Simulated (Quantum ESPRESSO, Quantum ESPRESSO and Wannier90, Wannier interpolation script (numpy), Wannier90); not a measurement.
**Strain and the Hall conductivities of TiAg**

How sensitive is the Hall response of TiAg to the lattice?

Main program and level: Quantum ESPRESSO and Wannier90; PBE, plane waves, spinors with spin–orbit coupling; Wannier interpolation.

## 1. The structure

Symmetry: P4/mmm, No. 123, tetragonal system. Conventional cell: a = 2.902 Å, b = 2.902 Å, c = 4.077 Å, α = 90.00°, β = 90.00°, γ = 90.00°. Ti has 8 Ag at 2.89 Å and 4 Ti at 2.90 Å nearest. Nearest to Ag lie 8 Ti at 2.89 Å and 4 Ag at 2.90 Å. Farther neighbours are not listed.

The cell is taken from the Crystallography Open Database. 

## 2. SCF on spinors, Quantum ESPRESSO

Without spin–orbit coupling the anomalous Hall conductivity of a collinear magnet vanishes, so the run uses two-component states. It also sets the energy scale for the windows of the Wannier step. With the coupling on, the direction of the moments lowers the symmetry and decides which components may be finite.

Starting order: parallel moments, majority spin along (0.00, 0.00, 1.00).

scf.in reads:

```
&control
  calculation = 'scf', prefix = 'w', outdir = './tmp', pseudo_dir = './pseudo'
/
&system
  ibrav = 0, nat = 2, ntyp = 2
  ecutwfc = 71
  occupations = 'smearing', smearing = 'fd', degauss = 0.003675
  nbnd = 55
  noncolin = .true., lspinorb = .true.
  starting_magnetization(1) = 0.125, angle1(1) = 0.0000, angle2(1) = 0.0000
/
&electrons
  conv_thr = 1e-09, mixing_beta = 0.4, mixing_mode = 'plain', electron_maxstep = 100
/
CELL_PARAMETERS angstrom
 2.90200000 0.00000000 0.00000000
 0.00000000 2.90200000 0.00000000
 0.00000000 0.00000000 4.07700000
ATOMIC_SPECIES
 Ti 1.0 Ti.upf
 Ag 1.0 Ag.upf
ATOMIC_POSITIONS crystal
 Ti 0.50000000 0.50000000 0.50000000
 Ag 0.00000000 0.00000000 0.00000000
K_POINTS automatic
 7 7 5 0 0 0
```

The run is started by

```
$ OMP_NUM_THREADS=1 mpirun -n 4 pw.x -nk 4 -in scf.in > scf.out
```

The program printed:

```text
[excerpt: banner, timings and solver notes left out]
Program PWSCF v.7.5 starts
     bravais-lattice index     =            0
     lattice parameter (alat)  =       5.4840  a.u.
     unit-cell volume          =     231.7033 (a.u.)^3
     number of atoms/cell      =            2
     number of atomic types    =            2
     number of electrons       =        31.00
     number of Kohn-Sham states=           55
[...]
Called by *egterg:
     Called by h_psi:
                                        0.00s GPU  (     408 calls)
     General routines
     Parallel routines
=------------------------------------------------------------------------------=
   JOB DONE.
=------------------------------------------------------------------------------=
=------------------------------------------------------------------------------=
   JOB DONE.
=------------------------------------------------------------------------------=
[key lines of the parts left out:]
total magnetization       =    -0.00    -0.00     1.05 Bohr mag/cell
!    total energy              =    -428.69240051 Ry
the Fermi energy is    15.6369 ev
convergence has been achieved in  13 iterations
```

The job ended after 61 s (4 MPI ranks of Intel Xeon at 2.70GHz, shared host; 4 min of CPU time).

This step gave:

| Property | Result |
| --- | --- |
| Fermi energy | 15.64 eV |
| magnetization | 0, 0, 1.05 μB |
| absolute magnetization | 1.05 μB |

The run ends ferromagnetic, in the typed pattern.

## 3. Non-self-consistent run

This interface needs every point of a uniform mesh, without symmetry, and many empty states for the outer window.

nscf.in reads:

```
&control
  calculation = 'nscf', prefix = 'w', outdir = './tmp', pseudo_dir = './pseudo', verbosity = 'low'
/
&system
  ibrav = 0, nat = 2, ntyp = 2
  ecutwfc = 71
  occupations = 'smearing', smearing = 'fd', degauss = 0.003675
  nbnd = 90
  noncolin = .true., lspinorb = .true.
  starting_magnetization(1) = 0.125, angle1(1) = 0.0000, angle2(1) = 0.0000
  nosym = .true., noinv = .true.
/
&electrons
  conv_thr = 1e-09, mixing_beta = 0.4, mixing_mode = 'plain', electron_maxstep = 100, diago_full_acc = .true.
/
CELL_PARAMETERS angstrom
 2.90200000 0.00000000 0.00000000
 0.00000000 2.90200000 0.00000000
 0.00000000 0.00000000 4.07700000
ATOMIC_SPECIES
 Ti 1.0 Ti.upf
 Ag 1.0 Ag.upf
ATOMIC_POSITIONS crystal
 Ti 0.50000000 0.50000000 0.50000000
 Ag 0.00000000 0.00000000 0.00000000
K_POINTS crystal
100
 0.0000000000 0.0000000000 0.0000000000 0.01000000
 0.0000000000 0.0000000000 0.2500000000 0.01000000
 0.0000000000 0.0000000000 0.5000000000 0.01000000
 ... (the rest of the uniform mesh)
```

The run is started by

```
$ OMP_NUM_THREADS=1 mpirun -n 4 pw.x -nk 4 -in nscf.in > nscf.out
```

The program printed:

```text
[excerpt: banner, timings and solver notes left out]
[banner, memory and clock lines left out]
     bravais-lattice index     =            0
     lattice parameter (alat)  =       5.4840  a.u.
     unit-cell volume          =     231.7033 (a.u.)^3
     number of atoms/cell      =            2
     number of atomic types    =            2
     number of electrons       =        31.00
     number of Kohn-Sham states=           90
     kinetic-energy cutoff     =      71.0000  Ry
     charge density cutoff     =     284.0000  Ry
[...]
new r_m :   0.4111 (alat units)  2.2547 (a.u.) for type    2
     The potential is recalculated from file :
     ./tmp/w.save/charge-density
     Starting wfcs are   40 randomized atomic wfcs +   50 random wfcs
     Band Structure Calculation
     End of band structure calculation
     Number of k-points >= 100: set verbosity='high' to print the bands.
     the Fermi energy is    15.7581 ev
     (compare with:    15.6369 eV, computed in scf)
     XML data file, pseudopotentials, collected wavefunctions
                                        0.00s GPU  (     967 calls)
                                        0.00s GPU  (     967 calls)
```

Elapsed: 3.3 min, on 4 MPI ranks.

## 4. The interface to Wannier90

Overlaps between neighbouring points give spreads and the position operator; the spin matrices serve the spin current.

pw2wan.in reads:

```
&inputpp
  outdir = './tmp', prefix = 'w', seedname = 'w'
  write_mmn = .true., write_amn = .true., write_spn = .true., spn_formatted = .true.
/
```

The run is started by

```
$ OMP_NUM_THREADS=1 mpirun -n 4 pw2wannier90.x -in pw2wan.in > pw2wannier90.out
```

The program printed:

```text
[excerpt: banner, timings and solver notes left out]
[banner, memory and clock lines left out]
     Reading nscf_save data
     ./tmp/w.save/
     IMPORTANT: XC functional enforced from input :
     Exchange-correlation= PBE
                           (   1   4   3   4   0   0   0)
     Any further DFT definition will be discarded
     Please, verify this is what you really want
     Reading collected, re-writing distributed wavefunctions
      Spin CASE ( non-collinear )
  Wannier mode is: standalone
  -----------------
  *** Reading nnkp
  -----------------
[...]
0.500000    0.500000    0.702447  1  1  1    1.000000
[... cut ...]
  *** Compute  A projections
  Number of local k points =      100
  AMN calculated
  ---------------
  *** Compute  M
  ---------------
  Number of local k points =      100
  MMN calculated
  ------------------
  *** Compute  Spin
  ------------------
  Number of local k points =      100
  SPIN calculated
  *** Orbital terms are not computed
  *** SHC terms are not computed
  ----------------
  *** Write bands
  ----------------
  *** Plot info is not printed
  *** Parity info is not printed
  ------------
  *** Stop pp
  ------------
     Internal routines:
     Internal routines:
```

The job ended after 46 s (4 MPI ranks).

## 5. Wannier90

The subspace is chosen for smoothness across the zone with the frozen states kept; with no localisation steps the functions are the projections of the trial orbitals on that subspace.

w.win reads:

```
num_wann = 36
num_bands = 74
exclude_bands = 1-16
dis_win_max = 55.26
dis_froz_max = 18.64
dis_num_iter = 100
dis_conv_tol = 1e-7
dis_mix_ratio = 0.8
num_iter = 0
conv_tol = 1e-6
conv_window = 4
num_print_cycles = 50
guiding_centres = true
spinors = true
spn_formatted = true
write_u_matrices = true
begin projections
f=0.500000,0.500000,0.500000:s;p;d
f=0.000000,0.000000,0.000000:s;p;d
end projections
begin unit_cell_cart
ang
 2.90200000 0.00000000 0.00000000
 0.00000000 2.90200000 0.00000000
 0.00000000 0.00000000 4.07700000
end unit_cell_cart
begin atoms_frac
Ti 0.50000000 0.50000000 0.50000000
Ag 0.00000000 0.00000000 0.00000000
end atoms_frac
mp_grid = 5 5 4
begin kpoints
 0.0000000000 0.0000000000 0.0000000000
 0.0000000000 0.0000000000 0.2500000000
 0.0000000000 0.0000000000 0.5000000000
 ... (the rest of the uniform mesh)
end kpoints
```

The run is started by

```
$ OMP_NUM_THREADS=1 mpirun -n 4 wannier90.x w > wannier90.out
```

The program printed:

```text
[excerpt: banners, tables of k-points and intermediate centres left out]
                                    SYSTEM
                                    ------
                              Lattice Vectors (Ang)
                    a_1     2.902000   0.000000   0.000000
                    a_2     0.000000   2.902000   0.000000
                    a_3     0.000000   0.000000   4.077000
                   Unit Cell Volume:      34.33488  (Ang^3)
                        Reciprocal-Space Vectors (Ang^-1)
                    b_1     2.165122   0.000000   0.000000
[...]
 All done: wannier90 exiting
```

Hardware: 4 MPI ranks.

Read from the output:

- gauge-invariant spread: 27.06 Å²
- diagonal spread: 5.30e-5 Å²
- off-diagonal spread: 19.87 Å²
- total spread: 46.93 Å²

Interpolated by postw90 (geninterp) along a path through the zone, the model misses the run's bands near the Fermi energy by 15 meV r.m.s. (73 meV at most).

## 6. Berry-phase sums

Now the model is summed over the zone. Several meshes show the convergence; the finer ones use the symmetry of the state to skip equivalent points.

A script takes Wannier90's subspace and gauge as they are, with no iterations of its own, and reads the exact spin matrices. Pairs of states closer than 0.02 eV are damped in the spin and orbital sums (the key broadening serves the optics alone). Meshes are rounded to multiples of the Wannier mesh, and the results are averaged over the point group, which imposes its zeros and equalities. The key l_leaves_out drops the listed p shells from the orbital operator. Vectors are given as (σ_yz, σ_zx, σ_xy). The axis is that of the majority spin, which the programs print as a positive magnetization (up less down electrons); the magnetic moment of electrons points against their spin, so papers that count along it give the other sign.

berry.in reads:

```
seed = w
model = wannier90
reduce_mesh = true
fermi_energy = 15.63687
temperature = 300
threads = 4
electrons = 15
moments = 0.000 -0.000 0.774  -0.000 -0.000 0.065
meshes = 35 35 28  70 70 56  105 105 84
outer_window = 8.01 55.26
frozen_window = 8.01 18.64
l_leaves_out = 2 5  # p shells of the metals
broadening = 0.05
plane = -0.5 -0.5 -0.0  1 0 0  0 1 0
plane_points = 61
node_window = 0.2
node_mesh = 14
```

The run is started by

```
$ python berry.py berry.in
```

The program printed:

```text
Wannier interpolation of Berry-phase quantities

 bands 74, functions 36, k-points 100 (5 5 4), neighbours 6
 states in the outer window: 64 to 73; frozen: 19 to 24
 subspace: Omega_I = 27.0603 A^2 [...]; least singular value of the projections 1.72e-01; [...]; share on the trial orbitals 0.9943
 total spread 46.9306 A^2
   n      centre (A)                     spread (A^2)
   1    1.4510    1.4510    2.0385     2.1064
   2    1.4510    1.4510    2.0385     2.1238
   3    1.4510    1.4510    2.0385     2.1983
   4    1.4510    1.4510    2.0385     2.2393
   5    1.4510    1.4510    2.0385     2.1063
   6    1.4510    1.4510    2.0385     2.1256
[...]
sums are averaged over 16 operations of the point group (8 with time reversal)
 Fermi level of the model for 15 electrons at 300 K: 15.6960 eV (+59 meV from the typed one)
 model ready after 34 s

 anomalous Hall conductivity at the Fermi level (S/cm)
   mesh            T = 0: yz          zx          xy    |  T: yz          zx          xy       seconds   points summed
   35   35   28          0.0         0.0       -17.9  |         0.0         0.0        10.4      63.0     34300
   70   70   56          0.0         0.0        -3.4  |         0.0         0.0        -0.7      52.6     28800
  105  105   84          0.0         0.0        17.0  |         0.0         0.0        31.7     123.6     72600
 mesh 35 35 28: spin Hall z:xy x:yz y:zx     -13.8     361.0     229.2; orbital    2524.7    2181.9    2163.3; Nernst   0.000   0.000   0.281
 mesh 70 70 56: spin Hall z:xy x:yz y:zx     -13.6     336.3     234.7; orbital    2526.6    2197.3    2161.1; Nernst   0.000   0.000   0.029
 mesh 105 105 84: spin Hall z:xy x:yz y:zx     -12.3     335.7     227.0; orbital    2527.0    2179.2    2160.9; Nernst   0.000   0.000   0.520
 largest part removed by the averaging on the shifted mesh 35 35 28 (noise of model and mesh): ahc 1, shc 21, ohc 53

 at the Fermi level, T = 300 K: states below 15.000, density of states 1.964 /eV a cell
 anomalous Nernst conductivity yz zx xy (A/(m K)):     0.000     0.000     0.520
 plasma energies xx yy zz (eV):    5.362    5.362    5.090
 spin moment of the model (muB):    0.000    0.000    0.990
 orbital moment about the atoms (muB):   0.0000   0.0000  -0.0128
 spin Hall conductivity ((hbar/e) S/cm); rows current, columns field
   x         0.0        0.0        0.0
             0.0        0.0      335.7
             0.0     -227.0        0.0
   y         0.0        0.0     -335.7
             0.0        0.0        0.0
           227.0        0.0        0.0
   z         0.0      -12.3        0.0
            12.3        0.0        0.0
             0.0        0.0        0.0
 orbital (atom-centred) Hall conductivity ((hbar/e) S/cm); rows current, columns field
   x         0.0        0.0        0.0
             0.0        0.0     2179.2
             0.0    -2160.9        0.0
   y         0.0        0.0    -2179.2
             0.0        0.0        0.0
          2160.9        0.0        0.0
   z         0.0     2527.0        0.0
         -2527.0        0.0        0.0
             0.0        0.0        0.0
[...]
curvature map on 61 x 61 points: largest |Omega| x y z (A^2)        0.0        0.0       20.5

 touching points of neighbouring bands within 0.2 eV: 40 found (24 s; the search isn't exhaustive)
    k (fractional)              lower band  E-EF (eV)  Chern number
  -0.2458   0.2434  -0.1941       14      -0.117 line or unresolved
   0.2433  -0.2459  -0.1941       14      -0.117 line or unresolved
  -0.2100  -0.2793   0.1950       14      -0.142 line or unresolved
   0.1553   0.4393   0.0000       15      -0.199 line or unresolved
   0.4393   0.1553   0.0000       15      -0.199 line or unresolved
  -0.3361  -0.2105   0.5000       15       0.168 line or unresolved
  -0.2105  -0.3361   0.5000       15       0.168 line or unresolved
  -0.2100  -0.2793  -0.1950       14      -0.142 line or unresolved
  -0.2793  -0.2100  -0.1950       14      -0.142 line or unresolved
   0.1837  -0.4219   0.1034       15      -0.004 line or unresolved
  -0.4219   0.1837   0.1034       15      -0.004 line or unresolved
  -0.4212  -0.1908   0.0000       15       0.018 line or unresolved
  -0.1908  -0.4212   0.0000       15       0.018 line or unresolved
   0.2229  -0.0521   0.0000       14      -0.101 line or unresolved
  -0.0521   0.2229   0.0000       14      -0.101 line or unresolved
   0.0938   0.2243   0.0000       14      -0.071 line or unresolved
   0.2243   0.0938   0.0000       14      -0.071 line or unresolved
   0.1837  -0.4219  -0.1034       15      -0.004 line or unresolved
  -0.4219   0.1837  -0.1034       15      -0.004 line or unresolved
  -0.2447  -0.2446  -0.1941       14      -0.116 line or unresolved
   0.2777  -0.2116  -0.1949       14      -0.140 line or unresolved
  -0.2116   0.2777  -0.1949       14      -0.140 line or unresolved
  -0.1944  -0.2158   0.0000       14       0.041 line or unresolved
  -0.4066   0.1833   0.0000       16       0.152 line or unresolved
   0.1833  -0.4066   0.0000       16       0.152 line or unresolved
   0.2100   0.2793   0.1950       14      -0.142 line or unresolved
   0.2793   0.2100   0.1950       14      -0.142 line or unresolved
  -0.2446   0.2446   0.1941       14      -0.116 line or unresolved
   0.2446  -0.2446   0.1941       14      -0.116 line or unresolved
   0.2100   0.2793  -0.1950       14      -0.142 line or unresolved
   0.2793   0.2100  -0.1950       14      -0.142 line or unresolved
  -0.1837   0.4219  -0.1034       15      -0.004 line or unresolved
   0.4219  -0.1837  -0.1034       15      -0.004 line or unresolved
   0.1672  -0.4140  -0.5000       15      -0.112 line or unresolved
  -0.4140   0.1672  -0.5000       15      -0.112 line or unresolved
   0.2491  -0.2402  -0.1941       14      -0.117 line or unresolved
  -0.2402   0.2491  -0.1941       14      -0.117 line or unresolved
  -0.1933   0.3691   0.5000       15       0.068 line or unresolved
   0.3691  -0.1933   0.5000       15       0.068 line or unresolved
   0.2100  -0.2793   0.1950       14      -0.142 line or unresolved

 done after 306 s
```

It took 5.1 min on 4 threads; peak memory 0.45 GiB.

Counting electrons on the dense mesh moves the Fermi energy by +59 meV from the typed one; the mesh and smearing of the self-consistent run and the miss of the model all enter. All sums of the script use the moved value.

The model follows the run's bands within 1.5 eV of the Fermi energy to 15 meV r.m.s. and 73 meV at worst, inside the 50 and 400 meV that were set as limits.

On the meshes from coarse to fine the Hall conductivity along the spin axis at 300 K reads 10, -1 and 32 S/cm. The last step changes it by about 102 %, so the sum is not converged.

On the meshes from coarse to fine the spin Hall component z:xy at 300 K reads -14, -14 and -12 (hbar/e) S/cm. The value is small, and the last step changes it by about 1.

T = 300 K, mesh [105, 105, 84]. Table of anomalous Hall conductivity, xy by shift of the Fermi energy, zero at the neutral filling:

```csv
shift of the Fermi energy (eV),"anomalous Hall conductivity, xy (S/cm)"
-1.50,-42.8
-1.40,-116
-1.30,-219
-1.20,-278
-1.10,-208
-1.00,-64.9
-0.90,141
-0.80,284
-0.65,142
-0.55,117
-0.45,130
-0.35,64.8
-0.25,80.8
-0.15,47.7
-0.05,71.5
0.00,31.7
0.05,7
0.15,28.8
0.25,17.6
0.35,34.5
0.45,97.6
0.55,85.7
0.65,58.8
0.80,-62.7
0.90,-89
1.00,-9
1.10,2.4
1.20,99.5
1.30,131
1.40,282
1.50,94.6
```

T = 300 K, mesh [105, 105, 84]. Table of spin Hall conductivity, z:xy by shift of the Fermi energy, zero at the neutral filling:

```csv
shift of the Fermi energy (eV),"spin Hall conductivity, z:xy ((hbar/e) S/cm)"
-1.50,62.3
-1.40,77.5
-1.30,121
-1.20,194
-1.10,225
-1.00,234
-0.90,264
-0.80,289
-0.65,221
-0.55,213
-0.45,171
-0.35,112
-0.25,44.8
-0.15,20.6
-0.05,2.6
0.00,-12.3
0.05,-23.6
0.15,-35.9
0.25,-48.6
0.35,-42.9
0.45,-32.8
0.55,-48.3
0.65,-57.7
0.80,19.7
0.90,26.4
1.00,-31.8
1.10,-89.8
1.20,-89.5
1.30,-18.8
1.40,-33.9
1.50,-13.9
```

## 7. The state with spin–orbit coupling, Quantum ESPRESSO

The cell is changed (axial strain -0.040, counted from the unstrained cell), and the chain is run anew.

Starting order: parallel moments, majority spin along (0.00, 0.00, 1.00).

The cell differs from the one that the last finished run ended in (a 2.902 → 2.962 Å, b 2.902 → 2.962 Å, c 4.077 → 3.914 Å).

scf.in, as its differences from that of step 2:

```diff
@@ -15,5 +15,5 @@
 CELL_PARAMETERS angstrom
- 2.90200000 0.00000000 0.00000000
- 0.00000000 2.90200000 0.00000000
- 0.00000000 0.00000000 4.07700000
+ 2.96184135 0.00000000 0.00000000
+ 0.00000000 2.96184135 0.00000000
+ 0.00000000 0.00000000 3.91392000
 ATOMIC_SPECIES
@@ -25,2 +25,2 @@
 K_POINTS automatic
- 7 7 5 0 0 0
+ 7 7 6 0 0 0
```

The run is started by

```
$ OMP_NUM_THREADS=1 mpirun -n 4 pw.x -nk 4 -in scf.in > scf.out
```

The program printed:

```text
[excerpt: banner, timings and solver notes left out]
[banner, memory and clock lines left out]
     bravais-lattice index     =            0
     lattice parameter (alat)  =       5.5971  a.u.
     unit-cell volume          =     231.7033 (a.u.)^3
     number of atoms/cell      =            2
     number of atomic types    =            2
     number of electrons       =        31.00
[...]
xc contribution           =     -63.75876680 Ry
     ewald contribution        =    -292.17066320 Ry
     total magnetization       =     0.00     0.00     1.12 Bohr mag/cell
     absolute magnetization    =     1.12 Bohr mag/cell
     convergence has been achieved in  13 iterations
     XML data file, charge density, pseudopotentials, collected wavefunctions
                                        0.00s GPU  (     511 calls)
                                        0.00s GPU  (     511 calls)
[key lines of the parts left out:]
!    total energy              =    -428.69063970 Ry
the Fermi energy is    15.6578 ev
```

Elapsed: 71 s, on 4 MPI ranks; 4.7 min of CPU time.

Read from the output:

```yaml
fermi_energy: 15.66 eV
magnetization: 0, 0, 1.12 μB
absolute_magnetization: 1.12 μB
```

The run ends ferromagnetic, in the typed pattern.

(Part 1 of 2 ends here.)

[Logs and program files are shortened in this print: banners, set-up blocks, solver, clock and traceback lines can be left out without a mark of their own.]

[Logs are printed without paths, hosts, clocks, repeated set-up lines and the standing remarks that a program may print on its own settings, such as how far it seeks lower states.]

[Hosts, paths, dates, database ids (printed as entryN), source tags and the programs' standing remarks are cut or masked in the printed files.]

[Where a cell is said to come from a database of computed structures, the database is the Materials Project.]

[Lattice constants of own cells that a recipe calls measured were typed without a cited source.]
